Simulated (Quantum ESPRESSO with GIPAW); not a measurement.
## Solid-state NMR of BaS by GIPAW

Aim: the magnetic shielding of every site in BaS.

Program: Quantum ESPRESSO with GIPAW 8.0dev (patched build). Level of theory: DFT, PBE, plane-wave PAW (pslibrary 1.0.0 recipes), scalar-relativistic, GIPAW; a patched development version of the program. Results are calculated unless marked as measured.

## 1. Set-up

Symmetry: Fm-3m, No. 225, cubic system. Conventional cell: a = 6.388 Å, b = 6.388 Å, c = 6.388 Å, α = 90.00°, β = 90.00°, γ = 90.00°. Nearest to Ba lie 6 S at 3.19 Å. Nearest to S lie 6 Ba at 3.19 Å. Farther neighbours and most contacts between anions are not listed.

The cell is an entry of the Crystallography Open Database.

## 2. The SCF step

First the ground state. The response equations take the occupied wavefunctions as exact, so conv_thr is set much tighter than for an energy. No empty states are asked for: the response is solved without them. The mesh has a spacing of 0.25 Å⁻¹ at most. The PAW files were made with ld1.x from the pslibrary 1.0.0 recipes, with GIPAW reconstruction switched on.

The input, scf.in:

```
&control
  calculation = 'scf'
  prefix = 'x'
  outdir = './tmp/'
  pseudo_dir = './'
/
&system
  ibrav = 0
  nat = 2
  ntyp = 2
  ecutwfc = 55
  ecutrho = 330
  nbnd = 8
/
&electrons
  conv_thr = 1.0d-10
  mixing_beta = 0.7
  electron_maxstep = 100
/
ATOMIC_SPECIES
  Ba 137.327 Ba.pbe-spn-kjpaw_psl.1.0.0-gipaw.UPF
  S 32.060 S.pbe-n-kjpaw_psl.1.0.0-gipaw.UPF
CELL_PARAMETERS angstrom
  0.00000000 3.19375000 3.19375000
  3.19375000 0.00000000 3.19375000
  3.19375000 3.19375000 0.00000000
ATOMIC_POSITIONS crystal
  Ba 0.00000000 0.00000000 0.00000000
  S 0.50000000 0.50000000 0.50000000
K_POINTS automatic
  7 7 7 0 0 0
```

On the command line:

```console
$ mpirun -np 2 pw.x -nk 2 -in scf.in > scf.out
```

The program printed:

```text
[...]
as large as its charge; the limit is 4.5
     Functions over the limit replaced by smooth ones with the moment of the charge, as mend_augmentation asks: 4
     This moves results (see INPUT_PW). Waves and levels in the save fit builds from 8.0dev_s219 on
     using ibrav=0 with symmetry is DISCOURAGED, use correct ibrav instead

     bravais-lattice index     =            0
     lattice parameter (alat)  =       8.5352  a.u.
     unit-cell volume          =     439.6725 (a.u.)^3
     number of atoms/cell      =            2
     number of atomic types    =            2
     number of electrons       =        16.00
     number of Kohn-Sham states=            8
     kinetic-energy cutoff     =      55.0000  Ry
     charge density cutoff     =     330.0000  Ry
     scf convergence threshold =      1.0E-10
     mixing beta               =       0.7000
     number of iterations used =            8  plain     mixing
     Exchange-correlation= SLA-PW-PBX-PBC
                           (   1   4   3   4   0   0   0)
[...]
Ba               10.00   137.32700     Ba( 1.00)
     S                 6.00    32.06000     S ( 1.00)

     48 Sym. Ops., with inversion, found
[...]
number of k points=    20
[...]
Dense  grid:    44399 G-vectors     FFT dimensions: (  50,  50,  50)

     Smooth grid:    24213 G-vectors     FFT dimensions: (  45,  45,  45)

     Initial potential from superposition of free atoms

     starting charge      15.9830, renormalised to      16.0000
     Starting wfcs are    9 randomized atomic wfcs

     Self-consistent Calculation

     iteration #  1     ecut=    55.00 Ry     beta= 0.70
     Davidson diagonalization with overlap
     ethr =  1.00E-02,  avg # of iterations =  1.9

     total energy              =    -502.67950902 Ry
     estimated scf accuracy    <       0.17854732 Ry

     iteration #  2     ecut=    55.00 Ry     beta= 0.70
     Davidson diagonalization with overlap
     ethr =  1.12E-03,  avg # of iterations =  4.0

     total energy              =    -502.74709491 Ry
     estimated scf accuracy    <       0.15460779 Ry

     iteration #  3     ecut=    55.00 Ry     beta= 0.70
     Davidson diagonalization with overlap
     ethr =  9.66E-04,  avg # of iterations =  2.0

     total energy              =    -502.77051460 Ry
     estimated scf accuracy    <       0.00345229 Ry

[...]
total energy              =    -502.77417033 Ry
[...]
iteration # 10     ecut=    55.00 Ry     beta= 0.70
     Davidson diagonalization with overlap
     ethr =  1.22E-10,  avg # of iterations =  2.1

     total energy              =    -502.77417033 Ry
     estimated scf accuracy    <          4.3E-09 Ry

     iteration # 11     ecut=    55.00 Ry     beta= 0.70
     Davidson diagonalization with overlap
     ethr =  2.68E-11,  avg # of iterations =  3.1

     End of self-consistent calculation
     [one-electron energies left out]

!    total energy              =    -502.77417033 Ry
     total all-electron energy =    -17069.968264 Ry
     estimated scf accuracy    <          2.0E-11 Ry

     The total energy is the sum of the following terms:
     one-electron contribution =      -3.01343280 Ry
     hartree contribution      =       9.27635724 Ry
     xc contribution           =     -25.46396321 Ry
     ewald contribution        =     -62.49130840 Ry
     one-center paw contrib.   =    -421.08182315 Ry

     convergence has been achieved in  11 iterations
[...]
JOB DONE.
```

Run time: 13 s. Hardware: 2 MPI ranks of Arm Neoverse V2, shared host; peak memory 0.3 GiB; 25 s of CPU time.

It converged in 11 cycles to an estimated accuracy of 2e-11 Ry, on 20 irreducible k-points.

## 3. Shieldings

A uniform field breaks periodicity, so gipaw.x applies it as a wave of small q and takes the limit. It solves for the first-order states, builds the induced current and gets the field at each nucleus by Biot–Savart; the PAW spheres add what the smooth waves miss near the nuclei. pawproj makes the reconstruction use the PAW data sets' own projectors.

The input, nmr.in:

```
&inputgipaw
  job = 'nmr'
  prefix = 'x'
  tmp_dir = './tmp/'
  restart_mode = 'from_scratch'
  verbosity = 'low'
  q_gipaw = 0.01
  spline_ps = .true.
  conv_threshold = 1.0d-14
  use_nmr_macroscopic_shape = .true.
  pawproj(1) = .true.
  pawproj(2) = .true.
/
```

On the command line:

```console
$ mpirun -np 2 gipaw.x -nk 2 -in nmr.in > nmr.out
```

The program printed:

```text
[banner, memory and clock lines left out]
[a note of our patched build left out]

     Parallelizing q-star over 1 images

     IMPORTANT: XC functional enforced from input :
     Exchange-correlation= PBE
                           (   1   4   3   4   0   0   0)
     Any further DFT definition will be discarded
     Please, verify this is what you really want

     In Ba.pbe-spn-kjpaw_psl.1.0.0-gipaw.UPF the largest augmentation function (projectors 4 and 5, L = 2) is 15.9 times
     as large as its charge; the limit is 4.5
     Functions over the limit replaced by smooth ones with the moment of the charge, as in the saved run: 4
[...]
projs nearly linearly dependent: l=0  n1,n2= 1, 2  s=  0.99046270
[...]
alpha_pv=     52.0797 eV

     spline_ps is .false., expect some extrapolation errors

     q-space interpolation up to    66.00 Rydberg

     GIPAW job: nmr
     NMR macroscopic correction: yes
             0.6667          0.0000          0.0000
             0.0000          0.6667          0.0000
             0.0000          0.0000          0.6667
[...]
Computing the magnetic susceptibility     isolve=0    ethr=  0.1000E-13
     Starting from scratch
     k-point #    1 of    10      pool #  1    cpu time:       1.7
[...]
End of magnetic susceptibility calculation

     f-sum rule (1st term):
           -19.3250         -0.0000         -0.0000
             0.0000        -19.3250         -0.0000
            -0.0000         -0.0000        -19.3250

     f-sum rule (2nd term):
             0.1915         -0.0000         -0.0000
            -0.0000          0.1915         -0.0000
            -0.0000         -0.0000          0.1915

     f-sum rule (should be   -19.1320):
           -19.1336         -0.0000         -0.0000
             0.0000        -19.1336         -0.0000
            -0.0000         -0.0000        -19.1336

[... susceptibilities left out ...]
     Contributions to the NMR chemical shifts: -------------------------------

     Macroscopic shape contribution in ppm:                    6.83
             6.8312         -0.0000          0.0000
            -0.0000          6.8312         -0.0000
             0.0000         -0.0000          6.8312

     Core contribution in ppm:

     Atom  1  Ba  pos: (  0.000000  0.000000  0.000000)  core sigma:        6129.78
     Atom  2  S   pos: (  0.707107  0.707107  0.707107)  core sigma:         979.79

     Bare contribution in ppm:

     Atom  1  Ba  pos: (  0.000000  0.000000  0.000000)  bare sigma:          78.88
[...]
Atom  2  S   pos: (  0.707107  0.707107  0.707107)  bare sigma:          -7.23
[...]
Diamagnetic contribution in ppm:

     Atom  1  Ba  pos: (  0.000000  0.000000  0.000000)  dia sigma:         -38.71
[...]
Atom  2  S   pos: (  0.707107  0.707107  0.707107)  dia sigma:          -5.41
[...]
Paramagnetic contribution in ppm:

     Atom  1  Ba  pos: (  0.000000  0.000000  0.000000)  para sigma:       -4207.22
[...]
Atom  2  S   pos: (  0.707107  0.707107  0.707107)  para sigma:       -1012.04
[...]
Paramagnetic US occ-occ contribution in ppm:

     Atom  1  Ba  pos: (  0.000000  0.000000  0.000000)  para_oo sigma:          -6.30
[...]
Atom  2  S   pos: (  0.707107  0.707107  0.707107)  para_oo sigma:           2.66
[...]
Paramagnetic US L_R Q_R contribution in ppm:

     Atom  1  Ba  pos: (  0.000000  0.000000  0.000000)  para_lq sigma:        2484.95
[...]
Atom  2  S   pos: (  0.707107  0.707107  0.707107)  para_lq sigma:         133.77
[...]
Total NMR chemical shifts in ppm: ---------------------------------------
     (adopting the Simpson convention for anisotropy and asymmetry)-----------

     Atom  1  Ba  pos: (  0.000000  0.000000  0.000000)  Total sigma:        4448.21
          4448.2106          0.0000         -0.0000
            -0.0000       4448.2106          0.0000
            -0.0000          0.0000       4448.2106

     Ba      1    anisotropy:      0.00    eta:    0.0000
[...]
Atom  2  S   pos: (  0.707107  0.707107  0.707107)  Total sigma:          98.37
            98.3665         -0.0000         -0.0000
            -0.0000         98.3665          0.0000
            -0.0000         -0.0000         98.3665

     S       2    anisotropy:      0.00    eta:    0.0000
[...]
```

Elapsed: 2 min, on 2 MPI ranks; peak memory 0.25 GiB; 3.9 min of CPU time.

The f-sum rule is met to 0.0016 of 19.1 (0.008 %). Converged shieldings require that this miss be small, but a small miss does not prove them. This build smooths some augmentation functions of the files as it reads them, which, it says, moves results; by how much was not measured here.

From the symmetric part of each tensor, with principal values σ11 ≤ σ22 ≤ σ33: σ_iso is their mean, the span is σ33 − σ11 and the skew 3(σ_iso − σ22)/span. (gipaw.x prints an anisotropy in another convention.)

```csv
site,atom no.,atoms in cell,σ_iso (ppm),span (ppm),skew
Ba,1,1,4441,0,-
S,2,1,91.5,0.0,-
```

The printed totals hold a macroscopic shape term of 6.8 ppm, which is taken off the shieldings here and below (some reference lines add a sphere's term back, as they say). It is the term of a spherical sample, from the valence susceptibility, a rough estimate, since the susceptibility converges slowly and lacks part of the PAW terms. Differences within the crystal don't depend on it, but shieldings of different compounds can't be compared to better than a few ppm without it.

Ba and S sit on cubic site symmetry, where the tensor must be isotropic.

## 4. From shieldings to shifts

Covalently bonded atoms count as neighbours within 1.18 times the sum of their radii. Otherwise a cation's neighbours lie within 1.2 times its shortest bond (1.3 for large cations, each anion's radius taken off where they differ), and an anion's are the cations that count it.

```csv
site,atom no.,atoms in cell,surroundings,bonds (Å),σ_iso (ppm)
Ba,1,1,BaS6,3.194,4441
S,2,1,bound to Ba6,3.194,91.5
```

## 5. Other settings and structures

Each row names what was changed: another functional shows how far the paramagnetic term hangs on the exchange-correlation form; another cutoff tests the basis; another cell volume at fixed fractional coordinates shows the pull of bond length.

Changes of σ_iso (ppm) against the run above (PBE, cutoffs 55 and 330 Ry, mesh 7×7×7, 4.3 min). Times are CPU times of pw.x and gipaw.x together, on 2 MPI ranks of Arm Neoverse V2, shared host; on a shared host they are rough.

```csv
run,CPU time,f-sum miss,Ba,S
revPBE,4.3 min,1.0e-3,+39.5,+42.6
cutoffs 35 and 210 Ry (coarse on purpose),2.1 min,0.0045,+1.0,-0.2
volume × 0.960,3 min,0.0020,-81.8,-29.3
```

The largest move is -81.8 ppm, on Ba, from volume × 0.960.

## 6. Results

```
137Ba shielding without shape term : 4441 ppm
33S shielding without shape term   : 91.5 ppm
```

What this shows: 137Ba has one site (BaS6), with isotropic shielding 4441 ppm (shape term left out). A shift needs a reference, δ = σ_ref − σ, fixed on measured compounds; for 137Ba of this kind at this level too few were at hand, or they scattered too widely about a line, so none is given. A finer mesh and a higher cutoff were not carried through on these files. The cheaper run with cutoffs 35 and 210 Ry takes about 50 % of the time and is off by 1.0 ppm on Ba. The largest change with the functional is 42.6 ppm in absolute shielding; part of that drops out once each functional has its own reference line. Spin-orbit coupling is missing, which matters for Ba. The scalar-relativistic files are used with non-relativistic response operators, which weighs most on the heavy atoms' own shieldings. This build of gipaw.x prints that it is not audited and that its numbers are no references by themselves. It also reports spline_ps as false although the input sets it; why was not traced. 1 further run of this session failed or came with warnings and is not shown (1 ended with a warning from the program).

[Banner, clock, file and message-heading lines were taken out of the pw.x and gipaw.x logs.]

[Logs are printed without paths, hosts, clocks, repeated set-up lines and the standing remarks that a program may print on its own settings, such as how far it seeks lower states.]

[Hosts, paths, dates, database ids (printed as entryN), source tags and the programs' standing remarks are cut or masked in the printed files.]

[Where no reference line passes its bar on scatter, no shift is given, so a measured shift of this compound may stand uncompared.]
